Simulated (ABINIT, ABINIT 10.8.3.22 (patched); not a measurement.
## KF (Pm-3m): changed settings of a GW run in ABINIT

What do changed inputs do to GW on KF (Pm-3m)?

Main program and level: ABINIT 10.8.3.22 (patched build); LDA and many-body steps on it, plane waves.

## Step 1: The structure

The structure is cubic, space group Pm-3m (No. 221). The conventional cell has a = 3.259 Å, b = 3.259 Å, c = 3.259 Å, α = 90.00°, β = 90.00°, γ = 90.00°. Nearest to K lie 8 F at 2.82 Å. Nearest to F lie 8 K at 2.82 Å. Farther neighbours and most contacts between anions are not listed.

The cell and positions are those that the Materials Project relaxed with its own functionals (PBE, PBE+U or r2SCAN), kept fixed. This is not the form that KF usually takes at ambient conditions.

## Step 2: Screening, 4×4×4 mesh, 24 bands, screening to 87.1 eV

This step: ABINIT 10.8.3.22 (patched build); RPA screening on LDA, plane waves, norm-conserving pseudopotentials.

The RPA dielectric matrix is built and inverted for each q.

The input, run.abi:

```
acell 3*1.0 Angstrom
rprim 
  3.258955000000 0.000000000000 0.000000000000
  0.000000000000 3.258955000000 0.000000000000
  0.000000000000 0.000000000000 3.258955000000
ntypat 2
znucl 19 9
natom 2
typat 1 2
xred 
  0.000000000000 0.000000000000 0.000000000000
  0.500000000000 0.500000000000 0.500000000000
pp_dirpath "pseudos"
pseudos "K.upf, F.upf"
ecut 36
ngkpt 4 4 4
nshiftk 1
shiftk 0 0 0
kptopt 1
chksymbreak 0
istwfk *1
occopt 1
irdwfk 1
optdriver 3
nband 24
ecuteps 3.2
inclvkb 2
awtr 1
symchi 1
indata_prefix "in"
outdata_prefix "out"
tmpdata_prefix "tmp"
```

The run is started by

```bash
$ abinit run.abi > log
```

Log:

```text
.Version 10.8.3.22 of ABINIT. v10.8.2 released Aug 2026.

 Symmetries : space group Pm -3 m (#221); Bravais cP (primitive cubic)
[... echo of the input left out ...]
== DATASET  1 ==================================================================
-   mpi_nproc: 1, omp_nthreads: -1 (-1 if OMP is not activated)

--- !DatasetInfo
iteration_state: {dtset: 1, }
dimensions: {natom: 2, nkpt: 10, mband: 24, nsppol: 1, nspinor: 1, nspden: 1, mpw: 2469, }
cutoff_energies: {ecut:  36.0, pawecutdg:  -1.0, }
electrons: {nelect:   1.60000000E+01, charge:   0.00000000E+00, occopt:   1.00000000E+00, tsmear:   1.00000000E-02, }

 SCREENING: Calculation of the susceptibility and dielectric matrices

 Based on a program developped by R.W. Godby, V. Olevano, G. Onida, and L. Reining.
 Incorporated in ABINIT by V. Olevano, G.-M. Rignanese, and M. Torrent.
.Using double precision arithmetic ; gwpc =  8

[... cell and pseudopotentials left out ...]
--------------------------------------------------------------------------------

 ==== K-mesh for the wavefunctions ====
 Number of points in the irreducible wedge :    10
[... list of points left out ...]
 Together with 48 symmetry operations and time-reversal symmetry
 yields    64 points in the full Brillouin Zone.

 ==== Q-mesh for the screening function ====
 Number of points in the irreducible wedge :    10
[... list of points left out ...]
 Together with 48 symmetry operations and time-reversal symmetry
 yields    64 points in the full Brillouin Zone.

 setmesh: FFT mesh size selected  =    24x   24x   24
          total number of points  =        13824

 vcoul_init : cutoff-mode = AUXILIARY_FUNCTION
 q-points for optical limit:   1
     1)      0.000010    0.000020    0.000030

- screening: taking advantage of time-reversal symmetry
- Maximum band index for partially occupied states nbvw = 8
- Remaining bands to be divided among processors   nbcw = 16
- Number of bands treated by each node ~16

 Number of electrons calculated from density =   16.0000; Expected =   16.0000
 average of density, n =  0.068500
 r_s =    1.5161
 omega_plasma =   25.2464 [eV]

 calculating chi0 at frequencies [eV] :
  1    0.000000E+00    0.000000E+00
  2    0.000000E+00    2.524642E+01

--------------------------------------------------------------------------------
  q-point number  1        q = ( 0.000000, 0.000000, 0.000000) [r.l.u.]
--------------------------------------------------------------------------------
[... chi0 elements left out ...]
 For q-point:  0.000010 0.000020 0.000030
  dielectric constant =   2.0743
  dielectric constant without local fields =   2.2629

  Average fulfillment of the sum rule on Im[epsilon] for q-point    1 :     27.63  [%]
[... wings left out ...]
  q-point number  2        q = ( 0.250000, 0.000000, 0.000000) [r.l.u.]
--------------------------------------------------------------------------------
[... chi0 elements left out ...]
  Average fulfillment of the sum rule on Im[epsilon] for q-point    2 :     48.37  [%]

 [... 8 further q-points ...]
```

Run time: 8.9 s. Hardware: 1 MPI rank of Arm Neoverse V1, shared host; peak memory 0.13 GiB.

Numbers from this step:

| Item | Value |
| --- | --- |
| ε∞ with local fields, on this mesh, along the program's q direction | 2.074 |
| the same without local fields | 2.263 |
| plasma frequency | 25.25 eV |
| plane waves in the screening matrix | 81 |

Local fields lower ε∞ by 8 %. On a Γ-centred mesh this coarse the value itself is usually too large, while a short band sum pulls it down.

## Step 3: Base

The self-energy is evaluated for the states that the input lists, and the levels follow from it, in one-shot runs by the linearised quasiparticle equation.

This step: G0W0 on LDA, plane waves, norm-conserving pseudopotentials.

run.abi, as its differences from that of step 2:

```diff
@@ -23,8 +23,17 @@
 irdwfk 1
-optdriver 3
+optdriver 4
 nband 24
+gwcalctyp 0
+ecutsigx 36
+symsigma 1
+nkptgw 2
+kptgw 
+  0.5000000000 0.5000000000 0.0000000000
+  0.0000000000 0.0000000000 0.0000000000
+bdgw 
+  6 10
+  6 11
 ecuteps 3.2
-inclvkb 2
-awtr 1
-symchi 1
+irdscr 1
+ppmodel 1
 indata_prefix "in"
```

The run is started by

```bash
$ abinit run.abi > log
```

Log:

```text
.Version 10.8.3.22 of ABINIT. v10.8.2 released Aug 2026.

 Symmetries : space group Pm -3 m (#221); Bravais cP (primitive cubic)
[... echo of the input left out ...]
== DATASET  1 ==================================================================
-   mpi_nproc: 1, omp_nthreads: -1 (-1 if OMP is not activated)

--- !DatasetInfo
iteration_state: {dtset: 1, }
dimensions: {natom: 2, nkpt: 10, mband: 24, nsppol: 1, nspinor: 1, nspden: 1, mpw: 2469, }
cutoff_energies: {ecut:  36.0, pawecutdg:  -1.0, }
electrons: {nelect:   1.60000000E+01, charge:   0.00000000E+00, occopt:   1.00000000E+00, tsmear:   1.00000000E-02, }

 SIGMA: Calculation of the GW corrections

 Based on a program developped by R.W. Godby, V. Olevano, G. Onida, and L. Reining.
 Incorporated in ABINIT by V. Olevano, G.-M. Rignanese, and M. Torrent.
.Using double precision arithmetic ; gwpc =  8

[... cell and pseudopotentials left out ...]
--------------------------------------------------------------------------------

 ==== K-mesh for the wavefunctions ====
 Number of points in the irreducible wedge :    10
[... list of points left out ...]
 Together with 48 symmetry operations and time-reversal symmetry
 yields    64 points in the full Brillouin Zone.

 ==== Q-mesh for screening function ====
 Number of points in the irreducible wedge :    10
[... list of points left out ...]
 Together with 48 symmetry operations and time-reversal symmetry
 yields    64 points in the full Brillouin Zone.

 vcoul_init : cutoff-mode = AUXILIARY_FUNCTION
 q-points for optical limit:   1
     1)      0.000010    0.000020    0.000030
 setmesh: FFT mesh size selected  =    36x   36x   36
          total number of points  =        46656

 Number of electrons calculated from density =   16.0000; Expected =   16.0000
 average of density, n =  0.068500
 r_s =    1.5161
 omega_plasma =   25.2464 [eV]

 === KS Band Gaps ===
  >>>> For spin  1
   Minimum direct gap =   5.9874 [eV], located at k-point      :   0.0000  0.0000  0.0000
   Fundamental gap    =   5.9367 [eV], Top of valence bands at :   0.5000  0.5000  0.0000
                                       Bottom of conduction at :   0.0000  0.0000  0.0000
 SIGMA fundamental parameters:
 PLASMON POLE MODEL  1
 number of plane-waves for SigmaX                 2469
 number of plane-waves for SigmaC and W             81
 number of plane-waves for wavefunctions          2469
 number of bands                                    24
 number of independent spin polarizations            1
 number of spinorial components                      1
 number of k-points in IBZ                          10
 number of q-points in IBZ                          10
 number of symmetry operations                      48
 number of k-points in BZ                           64
 number of q-points in BZ                           64
 number of frequencies for dSigma/dE                 9
 frequency step for dSigma/dE [eV]                0.25
 number of omega for Sigma on real axis              0
 max omega for Sigma on real axis  [eV]           0.00
 zcut for avoiding poles [eV]                     0.10

 EPSILON^-1 parameters (SCR file):
 dimension of the eps^-1 matrix on file             81
 dimension of the eps^-1 matrix used                81
 number of plane-waves for wavefunctions          2469
 number of bands                                    24
 number of q-points in IBZ                          10
 number of frequencies                               2
 number of real frequencies                          1
 number of imag frequencies                          1

 matrix elements of self-energy operator (all in [eV])

 Perturbative Calculation

--- !SelfEnergy_ee
iteration_state: {dtset: 1, }
kpoint     : [   0.500,    0.500,    0.000, ]
spin       : 1
KS_gap     :    8.292
QP_gap     :   13.383
Delta_QP_KS:    5.091
data: !SigmaeeData |
     Band     E0 <VxcDFT>   SigX SigC(E0)      Z dSigC/dE  Sig(E)    E-E0       E
        6   0.146 -20.671 -28.402   5.050   0.807  -0.240 -22.834  -2.163  -2.017
        7   0.146 -20.671 -28.402   5.050   0.807  -0.240 -22.834  -2.163  -2.017
        8   0.768 -21.873 -29.688   5.284   0.804  -0.243 -23.909  -2.036  -1.268
        9   9.060 -11.169  -5.336  -2.405   0.891  -0.122  -8.114   3.055  12.115
       10   9.526 -10.662  -4.631  -2.567   0.891  -0.123  -7.576   3.086  12.612

--- !SelfEnergy_ee
iteration_state: {dtset: 1, }
kpoint     : [   0.000,    0.000,    0.000, ]
spin       : 1
KS_gap     :    5.987
QP_gap     :   10.228
Delta_QP_KS:    4.240
data: !SigmaeeData |
     Band     E0 <VxcDFT>   SigX SigC(E0)      Z dSigC/dE  Sig(E)    E-E0       E
        6   0.717 -21.747 -29.513   5.225   0.805  -0.242 -23.793  -2.046  -1.328
        7   0.717 -21.747 -29.513   5.225   0.805  -0.242 -23.793  -2.046  -1.328
        8   0.717 -21.747 -29.513   5.225   0.805  -0.242 -23.793  -2.046  -1.328
        9   6.705 -10.046  -4.987  -2.598   0.892  -0.121  -7.851   2.195   8.899
       10   8.882 -10.760  -4.750  -2.430   0.892  -0.121  -7.567   3.193  12.075
       11   8.882 -10.760  -4.750  -2.430   0.892  -0.121  -7.567   3.193  12.075

== END DATASET(S) ==============================================================
================================================================================

 -outvars: echo values of variables after computation  --------
           etotal      0.0000000000E+00
            nband          24
             nkpt          10
          spgroup         221
 [... the other variables as echoed above ...]

 Calculation completed.
```

Elapsed: 4.4 s, on 1 MPI rank; peak memory 0.16 GiB.

This step gave:

* G0W0 gap on the points computed: 10.17 eV
* starting gap on the mesh: 5.937 eV
* k of the valence top: 0.5, 0.5, 0
* k of the conduction bottom: 0, 0, 0
* Z at the valence top: 0.804
* Z at the conduction bottom: 0.892
* least direct G0W0 gap on the computed points: 10.23 eV

The gap on the mesh goes from 5.94 eV to 10.17 eV, a correction of +4.23 eV.

## Step 4: Exchange cutoff

run.abi, as its differences from that of step 3:

```diff
@@ -26,3 +26,3 @@
 gwcalctyp 0
-ecutsigx 36
+ecutsigx 72
 symsigma 1
```

The run is started by

```bash
$ abinit run.abi > log
```

Log:

```text
.Version 10.8.3.22 of ABINIT. v10.8.2 released Aug 2026.

 Symmetries : space group Pm -3 m (#221); Bravais cP (primitive cubic)
[... echo of the input left out ...]
== DATASET  1 ==================================================================
-   mpi_nproc: 1, omp_nthreads: -1 (-1 if OMP is not activated)

--- !DatasetInfo
iteration_state: {dtset: 1, }
dimensions: {natom: 2, nkpt: 10, mband: 24, nsppol: 1, nspinor: 1, nspden: 1, mpw: 2469, }
cutoff_energies: {ecut:  36.0, pawecutdg:  -1.0, }
electrons: {nelect:   1.60000000E+01, charge:   0.00000000E+00, occopt:   1.00000000E+00, tsmear:   1.00000000E-02, }

 SIGMA: Calculation of the GW corrections

 Based on a program developped by R.W. Godby, V. Olevano, G. Onida, and L. Reining.
 Incorporated in ABINIT by V. Olevano, G.-M. Rignanese, and M. Torrent.
.Using double precision arithmetic ; gwpc =  8

[... cell and pseudopotentials left out ...]
--------------------------------------------------------------------------------

 ==== K-mesh for the wavefunctions ====
 Number of points in the irreducible wedge :    10
[... list of points left out ...]
 Together with 48 symmetry operations and time-reversal symmetry
 yields    64 points in the full Brillouin Zone.

 ==== Q-mesh for screening function ====
 Number of points in the irreducible wedge :    10
[... list of points left out ...]
 Together with 48 symmetry operations and time-reversal symmetry
 yields    64 points in the full Brillouin Zone.

 vcoul_init : cutoff-mode = AUXILIARY_FUNCTION
 q-points for optical limit:   1
     1)      0.000010    0.000020    0.000030
 setmesh: FFT mesh size selected  =    45x   45x   45
          total number of points  =        91125

 Number of electrons calculated from density =   16.0000; Expected =   16.0000
[...]
number of omega for Sigma on real axis              0
 max omega for Sigma on real axis  [eV]           0.00
 zcut for avoiding poles [eV]                     0.10

 EPSILON^-1 parameters (SCR file):
 dimension of the eps^-1 matrix on file             81
 dimension of the eps^-1 matrix used                81
 number of plane-waves for wavefunctions          2469
 number of bands                                    24
 number of q-points in IBZ                          10
 number of frequencies                               2
 number of real frequencies                          1
 number of imag frequencies                          1

 matrix elements of self-energy operator (all in [eV])

 Perturbative Calculation

--- !SelfEnergy_ee
iteration_state: {dtset: 1, }
kpoint     : [   0.500,    0.500,    0.000, ]
spin       : 1
KS_gap     :    8.292
QP_gap     :   13.390
Delta_QP_KS:    5.098
data: !SigmaeeData |
     Band     E0 <VxcDFT>   SigX SigC(E0)      Z dSigC/dE  Sig(E)    E-E0       E
        6   0.146 -20.671 -28.409   5.050   0.807  -0.240 -22.839  -2.169  -2.023
        7   0.146 -20.671 -28.409   5.050   0.807  -0.240 -22.839  -2.169  -2.023
        8   0.768 -21.873 -29.697   5.284   0.804  -0.243 -23.915  -2.043  -1.275
[...]
--- !SelfEnergy_ee
iteration_state: {dtset: 1, }
kpoint     : [   0.000,    0.000,    0.000, ]
spin       : 1
KS_gap     :    5.987
QP_gap     :   10.234
Delta_QP_KS:    4.247
data: !SigmaeeData |
     Band     E0 <VxcDFT>   SigX SigC(E0)      Z dSigC/dE  Sig(E)    E-E0       E
[...]
10   8.882 -10.760  -4.750  -2.430   0.892  -0.121  -7.567   3.193  12.075
       11   8.882 -10.760  -4.750  -2.430   0.892  -0.121  -7.567   3.193  12.075

== END DATASET(S) ==============================================================
================================================================================

 -outvars: echo values of variables after computation  --------
           etotal      0.0000000000E+00
            nband          24
             nkpt          10
          spgroup         221
 [... the other variables as echoed above ...]

 Calculation completed.
```

Elapsed: 5.5 s, on 1 MPI rank; peak memory 0.28 GiB.

Numbers from this step:

- G0W0 gap on the points computed: 10.17 eV
- starting gap on the mesh: 5.937 eV
- k of the valence top: 0.5, 0.5, 0
- k of the conduction bottom: 0, 0, 0
- Z at the valence top: 0.804
- Z at the conduction bottom: 0.892
- least direct G0W0 gap on the computed points: 10.23 eV

## Step 5: Fewer bands in the self-energy

run.abi, as its differences from that of step 4:

```diff
@@ -24,5 +24,5 @@
 optdriver 4
-nband 24
+nband 22
 gwcalctyp 0
-ecutsigx 72
+ecutsigx 36
 symsigma 1
```

The run is started by

```bash
$ abinit run.abi > log
```

Log:

```text
.Version 10.8.3.22 of ABINIT. v10.8.2 released Aug 2026.

 Symmetries : space group Pm -3 m (#221); Bravais cP (primitive cubic)
[... echo of the input left out ...]
== DATASET  1 ==================================================================
-   mpi_nproc: 1, omp_nthreads: -1 (-1 if OMP is not activated)

--- !DatasetInfo
iteration_state: {dtset: 1, }
dimensions: {natom: 2, nkpt: 10, mband: 22, nsppol: 1, nspinor: 1, nspden: 1, mpw: 2469, }
cutoff_energies: {ecut:  36.0, pawecutdg:  -1.0, }
electrons: {nelect:   1.60000000E+01, charge:   0.00000000E+00, occopt:   1.00000000E+00, tsmear:   1.00000000E-02, }

 SIGMA: Calculation of the GW corrections

 Based on a program developped by R.W. Godby, V. Olevano, G. Onida, and L. Reining.
 Incorporated in ABINIT by V. Olevano, G.-M. Rignanese, and M. Torrent.
.Using double precision arithmetic ; gwpc =  8

[... cell and pseudopotentials left out ...]
--------------------------------------------------------------------------------

 ==== K-mesh for the wavefunctions ====
 Number of points in the irreducible wedge :    10
[... list of points left out ...]
 Together with 48 symmetry operations and time-reversal symmetry
 yields    64 points in the full Brillouin Zone.

 ==== Q-mesh for screening function ====
 Number of points in the irreducible wedge :    10
[... list of points left out ...]
 Together with 48 symmetry operations and time-reversal symmetry
 yields    64 points in the full Brillouin Zone.

 vcoul_init : cutoff-mode = AUXILIARY_FUNCTION
 q-points for optical limit:   1
     1)      0.000010    0.000020    0.000030
 setmesh: FFT mesh size selected  =    36x   36x   36
          total number of points  =        46656

 Number of electrons calculated from density =   16.0000; Expected =   16.0000
[...]
number of omega for Sigma on real axis              0
 max omega for Sigma on real axis  [eV]           0.00
 zcut for avoiding poles [eV]                     0.10

 EPSILON^-1 parameters (SCR file):
 dimension of the eps^-1 matrix on file             81
 dimension of the eps^-1 matrix used                81
 number of plane-waves for wavefunctions          2469
 number of bands                                    24
 number of q-points in IBZ                          10
 number of frequencies                               2
 number of real frequencies                          1
 number of imag frequencies                          1

 matrix elements of self-energy operator (all in [eV])

 Perturbative Calculation

--- !SelfEnergy_ee
iteration_state: {dtset: 1, }
kpoint     : [   0.500,    0.500,    0.000, ]
spin       : 1
KS_gap     :    8.292
QP_gap     :   13.397
Delta_QP_KS:    5.105
data: !SigmaeeData |
     Band     E0 <VxcDFT>   SigX SigC(E0)      Z dSigC/dE  Sig(E)    E-E0       E
        6   0.146 -20.671 -28.402   5.099   0.807  -0.239 -22.795  -2.125  -1.979
        7   0.146 -20.671 -28.402   5.099   0.807  -0.239 -22.795  -2.125  -1.979
        8   0.768 -21.873 -29.688   5.342   0.805  -0.242 -23.864  -1.991  -1.223
[...]
--- !SelfEnergy_ee
iteration_state: {dtset: 1, }
kpoint     : [   0.000,    0.000,    0.000, ]
spin       : 1
KS_gap     :    5.987
QP_gap     :   10.230
Delta_QP_KS:    4.242
data: !SigmaeeData |
     Band     E0 <VxcDFT>   SigX SigC(E0)      Z dSigC/dE  Sig(E)    E-E0       E
[...]
10   8.882 -10.760  -4.750  -2.379   0.893  -0.120  -7.518   3.242  12.124
       11   8.882 -10.760  -4.750  -2.379   0.893  -0.120  -7.518   3.242  12.124

== END DATASET(S) ==============================================================
================================================================================

 -outvars: echo values of variables after computation  --------
           etotal      0.0000000000E+00
            nband          22
             nkpt          10
          spgroup         221
 [... the other variables as echoed above ...]

 Calculation completed.
```

The job ended after 4.2 s (1 MPI rank; peak memory 0.16 GiB).

Numbers from this step:

| Quantity | Value |
| --- | --- |
| G0W0 gap on the points computed | 10.17 eV |
| starting gap on the mesh | 5.937 eV |
| k of the valence top | 0.5, 0.5, 0 |
| k of the conduction bottom | 0, 0, 0 |
| Z at the valence top | 0.805 |
| Z at the conduction bottom | 0.893 |
| least direct G0W0 gap on the computed points | 10.23 eV |

(Continued in part 2 of 2.)

[Paths, hosts, dates, memory and timing lines, banners, echoed tables and standing remarks are left out of the program output.]

[Logs are printed without paths, hosts, clocks, repeated set-up lines and the standing remarks that a program may print on its own settings, such as how far it seeks lower states.]

[Runs of the session that timed out or met a known fault of the program may be left out.]

[Hosts, paths, dates, database ids (printed as entryN), source tags and the programs' standing remarks are cut or masked in the printed files.]

[G0W0 gaps are taken among the corrected bands and points alone; a level outside them can change the order at an edge.]

[Where the unnamed code stands beside ABINIT at settings called matched, ABINIT's density can come from a denser mesh and the files from another edition; pairs whose starting gaps differed by over 0.03 eV were left out, so agreement reads better than it is.]
